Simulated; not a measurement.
# EuAl2Ge2: parallel and opposed starts, part 2 of 2

Wanted: the moments of EuAl2Ge2 and the energy of each order that was tried.

Plane-wave spin-polarised DFT; first run at PBEsol with U = 6 eV on Eu f; each input names its own settings.

So far. Step 2 (Run 1 (ferro +)): The run ends ferromagnetic, with moments up to 6.90 μB.

### 3. Start 2: antiferro q=(0,1/2,0) +−

Level of this step: PBEsol with U = 6 eV on Eu f; plane-wave spin-polarised DFT, collinear, default PAW files, self-consistent single point.

Wavevectors q are in fractions of the reciprocal vectors of the first cell as typed.

Opposed moments come next; the k mesh has the same density, so that energies compare.

The cell is doubled to 10 atoms to hold this order.

input.yaml

```yaml
crystal:
  lattice:
    - [4.214, 0.0, 0.0]
    - [-4.214, 7.298862103, 0.0]
    - [0.0, 0.0, 7.32]
  atoms:
    - { symbol: Eu, position: [0.0, 0.0, 0.0], spin: 7.0 }
    - { symbol: Eu, position: [0.0, 0.5, 0.0], spin: -7.0 }
    - { symbol: Al, position: [0.3333333333, 0.3333333334, 0.6383] }
    - { symbol: Al, position: [0.3333333333, 0.8333333333, 0.6383] }
    - { symbol: Al, position: [0.6666666667, 0.1666666666, 0.3617] }
    - { symbol: Al, position: [0.6666666667, 0.6666666666, 0.3617] }
    - { symbol: Ge, position: [0.3333333333, 0.3333333334, 0.2684] }
    - { symbol: Ge, position: [0.3333333333, 0.8333333333, 0.2684] }
    - { symbol: Ge, position: [0.6666666667, 0.1666666666, 0.7316] }
    - { symbol: Ge, position: [0.6666666667, 0.6666666666, 0.7316] }
magnetization:
  spin_polarized: true
kpoints:
  mp_grid: { grid: [10, 5, 6] }
hamiltonian:
  xc: pbesol
  hubbard:
    sites: [{ species: Eu, l: f, u_eff: 6.0 }]
    projectors: ortho-atomic
scf:
  occupations: { method: fermi_dirac, width: 0.15 }
  lower_state_search: "off"
checkpoint:
  write: ground.run
  compress: false
  write_wavefunctions: false
  write_every: 100000
```

On the command line:

```
> dft run input.yaml --threads 4 --pin off --max-ram 8192MiB --backend cpu --events-out ev --progress --plain --runs-dir out
```

Numbers of over 12 decimals in the logs are rounded to 6 here.

What it wrote:

```text
[...]
Crystal: 10 atoms, lattice volume = 225.144 Å³
Basis set: ecut = 420 eV, 4415 PW (Γ)
Bands: 70, of which v1, the nominal top of the filled ones, is band 51 counted from 1 (50 counted from 0)
Symmetry: 4 space group operations
[...]
k-points: 96 of 300
[...]
Starting moments: Σ|m| = 14 μB on 2 of 10 sites
Starting magnetic order: antiferromagnet; a translation exchanges its spin sublattices: spin-degenerate at every k-point
[...]
WARN: the translation (0, 0.5, 0) carries every atom to within crystal.symmetry.tolerance of an atom of its element with the starting moment reversed, but both spin channels are solved: site 2 translated lies 7.07e-11 (fractional; 3.65e-10 Å) from site 3 (counted from 0 in this solve's list of atoms, which can differ from the deck's where the deck declares a space group, asks for a supercell or sets defects), and one [...]
SCF iter   1: F=—  HF=-36442.005507 eV  |F-HF|=—  |Δ(HF+E_count)|=         —  Δρ=1.72e-1 (↑1.72e-1 ↓1.72e-1)  dr2=8.57e0  dr2_m=5.93e1  M=-0.000 μB ∫|m|=14.917 μB  β_m=1.00  ethr=3.10e-3  ⟨swp⟩=6.4  Hψ=57555  notcnv=0  defer=3
[...]
SCF iter  11: F=—  HF=-36444.731570 eV  |F-HF|=—  |Δ(HF+E_count)|=   2.90e-2  Δρ=2.35e-4 (↑2.35e-4 ↓2.35e-4)  dr2=1.50e-5  dr2_m=1.09e-4  M=0.000 μB ∫|m|=14.327 μB  β_m=0.30  ethr=4.41e-7  ⟨swp⟩=2.0  Hψ=22819  notcnv=0  defer=393
[...]
spin-set hold released at iteration 11 (site moments contracting): the magnetisation degrees of freedom join the quasi-Newton model from the next iteration; the mixer history was flushed
SCF iter  12: F=—  HF=-36444.746066 eV  |F-HF|=—  |Δ(HF+E_count)|=   1.45e-2  Δρ=2.02e-4 (↑2.02e-4 ↓2.02e-4)  dr2=2.26e-5  dr2_m=8.15e-5  M=0.000 μB ∫|m|=14.327 μB  β_m=0.65  ethr=1.47e-8  ⟨swp⟩=3.0  Hψ=30525  notcnv=0  defer=393
[...]
SCF iter  16: F=-36444.760990 eV  HF=-36444.760991 eV  |F-HF|=9.94e-8  |Δ(HF+E_count)|=   1.13e-7  Δρ=2.18e-6 (↑2.17e-6 ↓2.18e-6)  dr2=5.69e-8  dr2_m=8.04e-10  M=-0.000 μB ∫|m|=14.324 μB  ethr=9.80e-11  ⟨swp⟩=17.0  Hψ=84067  notcnv=0
SCF 1, on 70 bands, converged in 16 iterations: F = -36444.760990 eV; the run's SCF on all bands comes behind
[...]
SCF converged after 16 iterations
Magnetization: -0.0000 μB (51.0000 up, 51.0000 down)
Absolute magnetization: 14.3266 μB (∫|ρ↑−ρ↓|, with the PAW one-centre terms)
[...]
Per-site moments (μB) at R_I (Å): [(6.900341, 1.289962), (-6.900341, 1.289962), (-0.00133565, 1.042385), (0.00133565, 1.042385), (0.00133565, 1.042385), (-0.00133565, 1.042385), (0.00288506, 1.042385), (-0.00288506, 1.042385), (-0.00288506, 1.042385), (0.00288506, 1.042385)]
Free energy (F): -36444.760990 eV
[...]
Internal energy: -36444.636862 eV  (E = F + TS)
E sigma→0 (E₀):  -36444.698926 eV
Entropy (-TS):   -0.124129 eV (-12.413 meV/atom)
Fermi energy:    8.886680 eV
[...]
--- Band table (eV; the first three rows and the last of 192) ---
  k-point 0 ↑: bands = [... 47 lower, 7.5153, 8.6397, 8.9110, 9.1683, 9.1722, 9.7125, 10.0296, 10.8083, ... 15 higher]
  k-point 1 ↑: bands = [... 47 lower, 7.6423, 8.4352, 8.7219, 8.9744, 8.9748, 9.1475, 10.6365, 10.7146, ... 15 higher]
  k-point 2 ↑: bands = [... 47 lower, 7.8423, 7.9424, 8.5784, 8.5801, 8.9085, 9.1130, 10.0256, 10.5451, ... 15 higher]
  k-point 95 ↓: bands = [... 47 lower, 7.1622, 7.1904, 7.4504, 7.4764, 10.6501, 10.7179, 10.8699, 10.9574, ... 15 higher]
Bands: 72, of which v1, the nominal top of the filled ones, is band 51 counted from 1 (50 counted from 0)
[...]
the translation (0, 0.5, 0) carries every atom to within crystal.symmetry.tolerance of an atom of its element with the starting moment reversed, but both spin channels are solved: site 2 translated lies 7.07e-11 (fractional; 3.65e-10 Å) from site 3 (counted from 0 in this solve's list of atoms, which can differ from the deck's where the deck declares a space group, asks for a supercell or sets defects), and one chann [...]
[...]
SCF iter   3: F=-36444.760990 eV  HF=-36444.760990 eV  |F-HF|=9.55e-9  |Δ(HF+E_count)|=   2.74e-9  Δρ=7.47e-7 (↑7.47e-7 ↓7.44e-7)  dr2=1.79e-8  dr2_m=1.40e-10  M=0.000 μB ∫|m|=14.324 μB  ethr=3.19e-11  ⟨swp⟩=1.1  Hψ=36710  notcnv=0
SCF 2 converged in 3 iterations: F = -36444.760990 eV  dr2 = 1.79e-8
SCF converged after 19 iterations (16 of them on 70 bands)
Magnetization: 0.0000 μB (51.0000 up, 51.0000 down)
Absolute magnetization: 14.3266 μB (∫|ρ↑−ρ↓|, with the PAW one-centre terms)
[...]
Per-site moments (μB) at R_I (Å): [(6.900344, 1.289962), (-6.900344, 1.289962), (-0.00133565, 1.042385), (0.00133565, 1.042385), (0.00133565, 1.042385), (-0.00133565, 1.042385), (0.00288525, 1.042385), (-0.00288524, 1.042385), (-0.00288524, 1.042385), (0.00288525, 1.042385)]
Free energy (F): -36444.760990 eV
[...]
Internal energy: -36444.636863 eV  (E = F + TS)
E sigma→0 (E₀):  -36444.698927 eV
Entropy (-TS):   -0.124128 eV (-12.413 meV/atom)
Fermi energy:    8.886666 eV
[...]
--- Band table (eV; the first three rows and the last of 192) ---
  k-point 0 ↑: bands = [... 47 lower, 7.5153, 8.6396, 8.9110, 9.1683, 9.1722, 9.7125, 10.0296, 10.8083, ... 17 higher]
  k-point 1 ↑: bands = [... 47 lower, 7.6423, 8.4352, 8.7219, 8.9744, 8.9748, 9.1475, 10.6365, 10.7145, ... 17 higher]
  k-point 2 ↑: bands = [... 47 lower, 7.8423, 7.9424, 8.5784, 8.5801, 8.9085, 9.1130, 10.0256, 10.5451, ... 17 higher]
  k-point 95 ↓: bands = [... 47 lower, 7.1621, 7.1903, 7.4504, 7.4763, 10.6501, 10.7179, 10.8699, 10.9574, ... 17 higher]
Occupation matrices written to <dir>
```

Elapsed: 2.6 min, on 4 threads of Arm Neoverse V1, shared host; peak memory 2.7 GiB.

Site moment by atom:

| atom | site moment (μB) |
| --- | --- |
| Eu1 | 6.90 |
| Eu2 | -6.90 |
| Al3 | 0.00 |
| Al4 | 0.00 |
| Al5 | 0.00 |
| Al6 | 0.00 |
| Ge7 | 0.00 |
| Ge8 | 0.00 |
| Ge9 | 0.00 |
| Ge10 | 0.00 |

The run ends antiferromagnetic, with moments up to 6.90 μB, 0.479 meV an atom above the first run in free energy.

### 4. Ranking

Lowest of the starts tried; no proof of the ground state. Ranking, by row:

| typed order | final state | order kept | energy over the lowest (meV an atom) | energy (meV a magnetic atom) | largest moment (μB) | net moment (μB a cell) | atoms |
| --- | --- | --- | --- | --- | --- | --- | --- |
| ferro + | ferromagnetic | yes | 0 | 0 | 6.898 | 7.018 | 5 |
| antiferro q=(0,1/2,0) +- | antiferromagnetic | yes | 0.479 | 2.397 | 6.9 | 0 | 10 |

### 5. What came out

* lowest state found: ferromagnetic (typed ferro +)
* largest site moment in that state: 6.90 μB
* net moment a cell in that state: 7.02 μB
* next state: antiferromagnetic, 2.40 meV a magnetic atom higher

In words: Of the runs that finished, the ferromagnetic state from the start «ferro +» lies lowest, with moments up to 6.90 μB, 2.4 meV a magnetic atom below the next, an antiferromagnetic state. The moments on Eu change by no more than 1 % between the orders, so they keep their size. A coupling run on the lowest state with moments reads a negative rotation (-2.7 meV a cell at q = (0.00, 0.00, -0.50) of its cell, a point of a coarse mesh), so another order, collinear or not, may lie lower; for orders in the ranking the self-consistent energies outweigh this reading.

What this leaves open: Only free energies at a smearing of 0.15 eV are compared; with states at the Fermi level the differences shift at zero width. Only the starts of this study were tried; further patterns, canted and longer-period orders are not in the ranking. Computed site moments are spin alone, and a bulk measurement is set against the net moment of the parallel state; measured ones hold the orbital part as well. The cell is a database entry; whether it is the phase that this substance takes at low temperature was not checked, so the results belong to this structure alone. The program's own search for lower states was off in the run that this rests on. The 4f shell is half filled, so it carries no orbital moment to first order.

Computed beside measured:

```
                                     quantity  measured  PBEsol with U = 6 eV on Eu f
moment (net of the parallel state, a Eu) (μB)         7                 7.02 (+0.2 %)
```

Measured values from arxiv:2301.09613 (2023).

**Verdict.** The moment is off by +0.2 %. No cell relaxation is part of this session.

[Logs and program files are shortened in this print: banners, set-up blocks, solver, clock and traceback lines can be left out without a mark of their own.]

[Logs are printed without paths, hosts, clocks, repeated set-up lines and the standing remarks that a program may print on its own settings, such as how far it seeks lower states.]

[Hosts, paths, dates, database ids (printed as entryN), source tags and the programs' standing remarks are cut or masked in the printed files.]

[Where a cell is said to come from a database of computed structures, the database is the Materials Project.]
